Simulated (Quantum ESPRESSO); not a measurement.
**BP under uniaxial strain along [110]**

How do the gap, the valleys and the masses of BP change under stress along [110]? The cell was relaxed beforehand at this level; its volume lies 0.6 % over that of the starting entry.

Calculated with Quantum ESPRESSO 7.5; DFT PBE, scalar-relativistic, plane waves, GBRV ultrasoft pseudopotentials.

**1. The starting structure**

The structure is cubic, space group F-43m (No. 216). Conventional cell: a = 4.547 Å, b = 4.547 Å, c = 4.547 Å, α = 90.00°, β = 90.00°, γ = 90.00°. B has 4 P at 1.97 Å nearest. P has 4 B at 1.97 Å nearest. Farther neighbours are not listed.

**2. Ground state**

The ground state of the cell from which the strained cells are made.

Contents of scf.in:

```
 &control
    calculation='scf',
    prefix='x',
    outdir='./tmp',
    pseudo_dir='./pseudo',
    tprnfor=.true.,
    tstress=.true.,
 /
 &system
    ibrav=0,
    nat=2,
    ntyp=2,
    ecutwfc=40.0,
    ecutrho=240.0,
    occupations='fixed',
    nbnd=6,
 /
 &electrons
    conv_thr=1.0d-12,
    mixing_beta=0.7,
    electron_maxstep=100,
 /
ATOMIC_SPECIES
 B      10.8100  B.upf
 P      30.9738  P.upf
CELL_PARAMETERS angstrom
     0.000000000    2.273318238    2.273318238
     2.273318238    0.000000000    2.273318238
     2.273318238    2.273318238    0.000000000
ATOMIC_POSITIONS crystal
 B      0.000000000   0.000000000   0.000000000
 P      0.750000000   0.750000000   0.750000000
K_POINTS automatic
 8 8 8 0 0 0
```

Run with:

```bash
OMP_NUM_THREADS=1 mpirun -n 4 pw.x -nk 4 -in scf.in > scf.out
```

The program printed:

```text
Program PWSCF v.7.5

     This program is part of the open-source Quantum ESPRESSO suite
     for quantum simulation of materials; please cite
         "P. Giannozzi et al., J. Phys.:Condens. Matter 21 395502 (2009);
         "P. Giannozzi et al., J. Phys.:Condens. Matter 29 465901 (2017);
         "P. Giannozzi et al., J. Chem. Phys. 152 154105 (2020);
     in publications or presentations arising from this work. More details at

     Message from routine setup:
[...]
Total force =     0.000000     Total SCF correction =     0.000000

     Computing stress (Cartesian axis) and pressure

          total   stress  (Ry/bohr**3)                   (kbar)     P=        0.02
[...]
-0.00000000   0.00000016  -0.00000000           -0.00        0.02       -0.00
  -0.00000000  -0.00000000   0.00000016           -0.00       -0.00        0.02

     Writing all to output data dir ./tmp/x.save/ :
     XML data file, charge density, pseudopotentials, collected wavefunctions

   JOB DONE.
[key lines of the parts left out:]
!    total energy              =     -21.97334398 Ry
convergence has been achieved in  11 iterations
```

Elapsed: 1.7 s, on 4 MPI ranks of Arm Neoverse V2, shared host; peak memory 0.08 GiB.

Numbers from this step:

| Property | Result |
| --- | --- |
| free energy | -298.9626 eV |
| energy per atom | -149.4813 eV |
| volume per atom | 11.75 Å³ |
| pressure | 0.002 GPa |
| gap on the ground-state mesh | 1.289 eV |

At this level the gap is 1.29 eV on the k-mesh of the self-consistent run, which can miss the band edges.

**3. Cell, strain +0 %**

The unstrained member of the series.

Changes to scf.in since step 2:

```diff
@@ -14,7 +14,8 @@
     ecutrho=240.0,
-    occupations='fixed',
-    nbnd=6,
+    occupations='smearing',
+    smearing='gaussian',
+    degauss=0.001,
  /
  &electrons
-    conv_thr=1.0d-12,
+    conv_thr=1.0d-10,
     mixing_beta=0.7,
```

The program printed:

```text
[banner, memory and clock lines left out]
Program PWSCF v.7.5

     Message from routine setup:
     using ibrav=0 with symmetry is DISCOURAGED, use correct ibrav instead

     G-vector sticks info

     bravais-lattice index     =            0
     lattice parameter (alat)  =       6.0754  a.u.
     unit-cell volume          =     158.5650 (a.u.)^3
     number of atoms/cell      =            2
     number of atomic types    =            2
[...]
Total force =     0.000000     Total SCF correction =     0.000000

     Computing stress (Cartesian axis) and pressure

          total   stress  (Ry/bohr**3)                   (kbar)     P=        0.03
   0.00000018   0.00000000   0.00000000            0.03        0.00        0.00
   0.00000000   0.00000018   0.00000000            0.00        0.03        0.00
   0.00000000   0.00000000   0.00000018            0.00        0.00        0.03

     XML data file, charge density, pseudopotentials, collected wavefunctions
[key lines of the parts left out:]
!    total energy              =     -21.97334398 Ry
the Fermi energy is    10.0515 ev
convergence has been achieved in   8 iterations
```

Wall time 1.6 s (4 MPI ranks); peak memory 0.08 GiB; 6 s of CPU time.

The pressure is 0.00 GPa.

The run ends at a pressure of 0.00 GPa.

**4. Band edges, strain +0 %**

The curvature is taken from levels at small steps around each extremum, in 13 directions and at two step lengths.

Contents of bands.in:

```
 &control
  verbosity = 'high'
    calculation='bands',
    prefix='x',
    outdir='./tmp',
    pseudo_dir='./pseudo',
 /
 &system
  nbnd = 12
    ibrav=0,
    nat=2,
    ntyp=2,
    ecutwfc=40.0,
    ecutrho=240.0,
    occupations='smearing',
    smearing='gaussian',
    degauss=0.001,
 /
 &electrons
  diago_full_acc = .true.
  diago_thr_init = 1.0d-9
    conv_thr=1.0d-10,
    mixing_beta=0.7,
    electron_maxstep=100,
 /
ATOMIC_SPECIES
 B      10.8100  B.upf
 P      30.9738  P.upf
CELL_PARAMETERS angstrom
     0.000000000    2.273318238    2.273318238
     2.273318238    0.000000000    2.273318238
     2.273318238    2.273318238    0.000000000
ATOMIC_POSITIONS crystal
 B      0.000000000   0.000000000   0.000000000
 P      0.750000000   0.750000000   0.750000000
K_POINTS crystal
 106
   0.000000000  0.412877236  0.412877236 1
   0.000000000  0.427349629  0.427349629 1
   0.014472393  0.412877236  0.427349629 1
   0.014472393  0.427349629  0.412877236 1
   0.010233528  0.423110763  0.433344291 1
  -0.010233528  0.423110763  0.412877236 1
   0.010233528  0.433344291  0.423110763 1
  -0.010233528  0.412877236  0.423110763 1
      [... 98 more points cut here ...]
```

Run with:

```bash
OMP_NUM_THREADS=1 mpirun -n 4 pw.x -nk 4 -in bands.in > bands.out
```

The program printed:

```text
[banner, memory and clock lines left out]
Program PWSCF v.7.5

     Atomic positions and unit cell read from directory:
     ./tmp/x.save/

     Message from routine setup:
     using ibrav=0 with symmetry is DISCOURAGED, use correct ibrav instead

     G-vector sticks info

     bravais-lattice index     =            0
     lattice parameter (alat)  =       6.0754  a.u.
     unit-cell volume          =     158.5650 (a.u.)^3
     number of atoms/cell      =            2
     number of atomic types    =            2
     number of electrons       =         8.00
[...]
23.9540  25.1181  27.3890  27.6055

          k = 0.5839 0.0205-0.0000 (   676 PWs)   bands (ev):

    -2.4355   1.7942   5.2015   5.2094  10.4207  11.3999  20.2531  20.2963
    23.7992  24.9329  27.1783  27.8767

          k = 0.5839 0.0000 0.0205 (   676 PWs)   bands (ev):

    -2.4355   1.7942   5.2015   5.2094  10.4207  11.3999  20.2531  20.2963
    23.7992  24.9329  27.1783  27.8767

     [... levels at further points cut ...]
          k = 0.0089-0.0089-0.0089 (   658 PWs)   bands (ev):

    -6.2603   9.1120   9.1327   9.1327  12.5462  12.5462  12.5509  16.4484
    20.6373  21.1367  21.1367  24.7867

     XML data file, pseudopotentials, collected wavefunctions
```

Run time: 5 s. Hardware: 4 MPI ranks; peak memory 0.08 GiB; 20 s of CPU time.

Principal masses from central differences at 0.008 and 0.03 1/Å; none where several bands meet, where no mass tensor could be fitted or where the gap at the point is too small for a parabola; 0.04 and 0.08 1/Å away from Γ, extrapolated to zero step, since the plane-wave count jumps with k. Band extrema:

```
      band  point  k1      k2      k3  valleys in the zone  degeneracy  E - E_VBM (eV)  direct gap there (eV)  m1 (m_e)  m2 (m_e)  m3 (m_e)  DOS mass of one valley (m_e)  conductivity mass (m_e)  non-parabolicity (1/eV)
conduction    Γ-X   0  0.4129  0.4129                    6           1           1.256                  5.175     0.227     0.227      1.27                         0.403                    0.312                        -
   valence      Γ   0       0       0                    1           3               0                  3.401         -         -         -                             -                        -                        -
```

The gap is 1.256 eV. Spin–orbit coupling, left out, would remix the top valence bands.

**5. Cell, strain -0.5 %**

The strain along the axis is imposed. The two axes across it are adjusted in a few runs until their stresses vanish, with the ions relaxed where symmetry leaves them free; the last run is shown.

The cell differs from the one that the last finished run ended in (c 3.215 → 3.199 Å; other edges change by under 0.2 %).

Contents of relax.in:

```
 &control
    calculation='relax',
    prefix='x',
    outdir='./tmp',
    pseudo_dir='./pseudo',
    tprnfor=.true.,
    tstress=.true.,
    forc_conv_thr=1.5d-04,
    etot_conv_thr=1.0d-06,
    nstep=40,
 /
 &system
    ibrav=0,
    nat=2,
    ntyp=2,
    ecutwfc=40.0,
    ecutrho=240.0,
    occupations='smearing',
    smearing='gaussian',
    degauss=0.001,
 /
 &electrons
    conv_thr=1.0d-10,
    mixing_beta=0.7,
    electron_maxstep=100,
 /
 &ions
 /
ATOMIC_SPECIES
 B      10.8100  B.upf
 P      30.9738  P.upf
CELL_PARAMETERS angstrom
    -0.005779476    2.267731123    2.275732318
     2.267731123   -0.005779476    2.275732318
     2.261951647    2.261951647    0.000000000
ATOMIC_POSITIONS crystal
 B      0.000000000   0.000000000   0.000000000
 P      0.750000000   0.750000000   0.750000000
K_POINTS automatic
 8 8 8 0 0 0
```

Run with:

```bash
OMP_NUM_THREADS=1 mpirun -n 4 pw.x -nk 4 -in relax.in > relax.out
```

The program printed:

```text
[banner, memory and clock lines left out]
Program PWSCF v.7.5

     Message from routine setup:
     using ibrav=0 with symmetry is DISCOURAGED, use correct ibrav instead

     G-vector sticks info

     bravais-lattice index     =            0
     lattice parameter (alat)  =       6.0712  a.u.
     unit-cell volume          =     157.9531 (a.u.)^3
     number of atoms/cell      =            2
     number of atomic types    =            2
[...]
bfgs converged in   3 scf cycles and   2 bfgs steps
     (criteria: energy <  1.0E-06 Ry, force <  1.5E-04 Ry/Bohr)

     End of BFGS Geometry Optimization

     Final energy             =     -21.9732916430 Ry

     File ./tmp/x.bfgs deleted, as requested
Begin final coordinates

ATOMIC_POSITIONS (crystal)
B                0.0002104636        0.0002104636       -0.0002104636
P                0.7497895364        0.7497895364        0.7502104636
End final coordinates

     XML data file, charge density, pseudopotentials, collected wavefunctions
[key lines of the parts left out:]
!    total energy              =     -21.97329164 Ry
the Fermi energy is    10.1311 ev
convergence has been achieved in   4 iterations
```

The job ended after 4.7 s (4 MPI ranks; peak memory 0.16 GiB).

Hardly anything moved in the relaxation; the energy changed by under 0.2 meV an atom.

With a free strain of +0.01 % and +0.11 %, built into this cell, the stress on the free axes is gone.

**6. Band edges, strain -0.5 %**

Contents of bands.in:

```
 &control
  verbosity = 'high'
    calculation='bands',
    prefix='x',
    outdir='./tmp',
    pseudo_dir='./pseudo',
 /
 &system
  nbnd = 12
    ibrav=0,
    nat=2,
    ntyp=2,
    ecutwfc=40.0,
    ecutrho=240.0,
    occupations='smearing',
    smearing='gaussian',
    degauss=0.001,
 /
 &electrons
  diago_full_acc = .true.
  diago_thr_init = 1.0d-9
    conv_thr=1.0d-10,
    mixing_beta=0.7,
    electron_maxstep=100,
 /
 ATOMIC_SPECIES
 B      10.8100  B.upf
 P      30.9738  P.upf
CELL_PARAMETERS angstrom
    -0.005779476    2.267731123    2.275732318
     2.267731123   -0.005779476    2.275732318
     2.261951647    2.261951647    0.000000000
ATOMIC_POSITIONS crystal
 B      0.000210464   0.000210464  -0.000210464
 P      0.749789536   0.749789536   0.750210464
K_POINTS crystal
 159
   0.000214006  0.415085350  0.415299356 1
   0.000177213  0.429522174  0.429699387 1
   0.014650831  0.415048556  0.429699387 1
   0.014701768  0.429573112  0.415299356 1
   0.010396366  0.425267710  0.435664075 1
  -0.010020388  0.425319743  0.415299356 1
   0.010432384  0.435538121  0.425481715 1
  -0.010056406  0.415049332  0.425481715 1
      [... 151 more points cut here ...]
```

Run with:

```bash
OMP_NUM_THREADS=1 mpirun -n 4 pw.x -nk 4 -in bands.in > bands.out
```

The program printed:

```text
[banner, memory and clock lines left out]
Program PWSCF v.7.5

     Atomic positions and unit cell read from directory:
     ./tmp/x.save/

     Message from routine setup:
     using ibrav=0 with symmetry is DISCOURAGED, use correct ibrav instead

     G-vector sticks info

     bravais-lattice index     =            0
     lattice parameter (alat)  =       6.0712  a.u.
     unit-cell volume          =     157.9531 (a.u.)^3
     number of atoms/cell      =            2
     number of atomic types    =            2
     number of electrons       =         8.00
[...]
24.0854  25.2127  27.5036  27.6203

          k = 0.5881 0.0223-0.0000 (   676 PWs)   bands (ev):

    -2.3581   1.7991   5.2183   5.2313  10.4527  11.4110  20.3714  20.4032
    23.9395  25.0345  27.3319  27.9275

          k = 0.5881 0.0018 0.0205 (   676 PWs)   bands (ev):

    -2.3592   1.8007   5.2192   5.2289  10.4528  11.4120  20.3294  20.4607
    23.9328  25.0293  27.2958  27.9377

     [... levels at further points cut ...]
          k = 0.0089-0.0089-0.0089 (   652 PWs)   bands (ev):

    -6.2424   9.1474   9.1684   9.2183  12.5589  12.6184  12.6401  16.5602
    20.7159  21.1541  21.2457  24.7957

     XML data file, pseudopotentials, collected wavefunctions
```

It took 7.1 s on 4 MPI ranks; peak memory 0.16 GiB.

Principal masses from central differences at 0.008 and 0.03 1/Å; none where several bands meet, where no mass tensor could be fitted or where the gap at the point is too small for a parabola; 0.04 and 0.08 1/Å away from Γ, extrapolated to zero step, since the plane-wave count jumps with k. Band extrema:

| band | point | k1 | k2 | k3 | valleys in the zone | degeneracy | E - E_VBM (eV) | direct gap there (eV) | m1 (m_e) | m2 (m_e) | m3 (m_e) | DOS mass of one valley (m_e) | conductivity mass (m_e) | non-parabolicity (1/eV) |
| --- | --- | --- | --- | --- | --- | --- | --- | --- | --- | --- | --- | --- | --- | --- |
| conduction | Γ-X | 2.00e-4 | 0.4151 | 0.4153 | 4 | 1 | 1.202 | 5.185 | 0.226 | 0.227 | 1.28 | 0.403 | 0.312 | - |
| conduction | Γ-X | 0.4163 | 0.4163 | 0 | 2 | 1 | 1.244 | 5.158 | 0.21 | 0.247 | 1.32 | 0.409 | 0.313 | - |
| valence | Γ | 0 | 0 | 0 | 1 | 1 | 0 | 3.325 | 0.155 | 0.26 | 2.47 | 0.464 | 0.281 | - |

The gap is 1.202 eV, -53 meV against the first member of the series.

**7. Cell, strain +0.5 %**

The cell differs from the one that the last finished run ended in (c 3.199 → 3.231 Å, α 60.1 → 59.9°, β 60.1 → 59.9°; other edges change by under 0.2 %).

Changes to relax.in since step 5:

```diff
@@ -32,5 +32,5 @@
 CELL_PARAMETERS angstrom
-    -0.005779476    2.267731123    2.275732318
-     2.267731123   -0.005779476    2.275732318
-     2.261951647    2.261951647    0.000000000
+     0.005779476    2.278905353    2.270904158
+     2.278905353    0.005779476    2.270904158
+     2.284684829    2.284684829    0.000000000
 ATOMIC_POSITIONS crystal
```

Run with:

```bash
OMP_NUM_THREADS=1 mpirun -n 4 pw.x -nk 4 -in relax.in > relax.out
```

The program printed:

```text
[banner, memory and clock lines left out]
Program PWSCF v.7.5

     Message from routine setup:
     using ibrav=0 with symmetry is DISCOURAGED, use correct ibrav instead

     G-vector sticks info

     bravais-lattice index     =            0
     lattice parameter (alat)  =       6.0796  a.u.
     unit-cell volume          =     159.1751 (a.u.)^3
     number of atoms/cell      =            2
     number of atomic types    =            2
[...]
bfgs converged in   3 scf cycles and   2 bfgs steps
     (criteria: energy <  1.0E-06 Ry, force <  1.5E-04 Ry/Bohr)

     End of BFGS Geometry Optimization

     Final energy             =     -21.9732938100 Ry

     File ./tmp/x.bfgs deleted, as requested
Begin final coordinates

ATOMIC_POSITIONS (crystal)
B               -0.0002031111       -0.0002031111        0.0002031111
P                0.7502031111        0.7502031111        0.7497968889
End final coordinates

     XML data file, charge density, pseudopotentials, collected wavefunctions
[key lines of the parts left out:]
!    total energy              =     -21.97329381 Ry
the Fermi energy is    10.0138 ev
convergence has been achieved in   4 iterations
```

Elapsed: 4.7 s, on 4 MPI ranks; peak memory 0.16 GiB; 19 s of CPU time.

Hardly anything moved in the relaxation; the energy changed by under 0.2 meV an atom.

With a free strain of -0.01 % and -0.11 %, built into this cell, the stress on the free axes is gone.

**8. Band edges, strain +0.5 %**

Contents of bands.in:

```
 &control
  verbosity = 'high'
    calculation='bands',
    prefix='x',
    outdir='./tmp',
    pseudo_dir='./pseudo',
 /
 &system
  nbnd = 12
    ibrav=0,
    nat=2,
    ntyp=2,
    ecutwfc=40.0,
    ecutrho=240.0,
    occupations='smearing',
    smearing='gaussian',
    degauss=0.001,
 /
 &electrons
  diago_full_acc = .true.
  diago_thr_init = 1.0d-9
    conv_thr=1.0d-10,
    mixing_beta=0.7,
    electron_maxstep=100,
 /
 ATOMIC_SPECIES
 B      10.8100  B.upf
 P      30.9738  P.upf
CELL_PARAMETERS angstrom
     0.005779476    2.278905353    2.270904158
     2.278905353    0.005779476    2.270904158
     2.284684829    2.284684829    0.000000000
ATOMIC_POSITIONS crystal
 B     -0.000203111  -0.000203111   0.000203111
 P      0.750203111   0.750203111   0.749796889
K_POINTS crystal
 159
  -0.000216394  0.414650743  0.414434349 1
  -0.000179600  0.429158705  0.428979105 1
   0.014291568  0.414687536  0.428979105 1
   0.014240631  0.429107768  0.414434349 1
   0.010068302  0.424935438  0.435003740 1
  -0.010449055  0.424883405  0.414434349 1
   0.010032283  0.435132082  0.424719045 1
  -0.010413037  0.414686761  0.424719045 1
      [... 151 more points cut here ...]
```

Run with:

```bash
OMP_NUM_THREADS=1 mpirun -n 4 pw.x -nk 4 -in bands.in > bands.out
```

The program printed:

```text
[banner, memory and clock lines left out]
Program PWSCF v.7.5

     Atomic positions and unit cell read from directory:
     ./tmp/x.save/

     Message from routine setup:
     using ibrav=0 with symmetry is DISCOURAGED, use correct ibrav instead

     G-vector sticks info

     bravais-lattice index     =            0
     lattice parameter (alat)  =       6.0796  a.u.
     unit-cell volume          =     159.1751 (a.u.)^3
     number of atoms/cell      =            2
     number of atomic types    =            2
     number of electrons       =         8.00
[...]
23.8573  25.0756  27.2474  27.4500

          k = 0.5854 0.0187-0.0000 (   678 PWs)   bands (ev):

    -2.4483   1.7081   5.1669   5.1754  10.3894  11.3474  20.1715  20.2867
    23.6962  24.8871  27.0201  27.7633

          k = 0.5854-0.0018 0.0205 (   679 PWs)   bands (ev):

    -2.4472   1.7065   5.1658   5.1778  10.3893  11.3464  20.1974  20.2452
    23.7044  24.8911  27.0612  27.7162

     [... levels at further points cut ...]
          k = 0.0089-0.0089-0.0089 (   674 PWs)   bands (ev):

    -6.2780   9.0496   9.0722   9.1004  12.4539  12.4757  12.5402  16.3397
    20.5603  21.0297  21.1188  24.6942

     XML data file, pseudopotentials, collected wavefunctions
```

The job ended after 7.1 s (4 MPI ranks; peak memory 0.16 GiB; 28 s of CPU time).

Principal masses from central differences at 0.008 and 0.03 1/Å; none where several bands meet, where no mass tensor could be fitted or where the gap at the point is too small for a parabola; 0.04 and 0.08 1/Å away from Γ, extrapolated to zero step, since the plane-wave count jumps with k; none for the valence maximum, since another band lies close below it and the curvature changes within a few kT or between the two step lengths. Band extrema:

```csv
band,point,k1,k2,k3,valleys in the zone,degeneracy,E - E_VBM (eV),direct gap there (eV),m1 (m_e),m2 (m_e),m3 (m_e),DOS mass of one valley (m_e),conductivity mass (m_e),non-parabolicity (1/eV)
conduction,Γ-X,-2.00e-4,0.4147,0.4144,4,1,1.254,5.173,0.227,0.227,1.28,0.404,0.313,-
conduction,Γ-X,0.4149,0.4149,0,2,1,1.207,5.125,0.211,0.246,1.28,0.405,0.313,-
valence,Γ,0,0,0,1,1,0,3.338,-,-,-,-,-,-
```

The gap is 1.207 eV, -49 meV against the first member of the series.

(Continued in part 2 of 3.)

[Launcher and loader lines and one remark on files are left out of these logs.]

[Logs are printed without paths, hosts, clocks, repeated set-up lines and the standing remarks that a program may print on its own settings, such as how far it seeks lower states.]

[Hosts, paths, dates, database ids (printed as entryN), source tags and the programs' standing remarks are cut or masked in the printed files.]
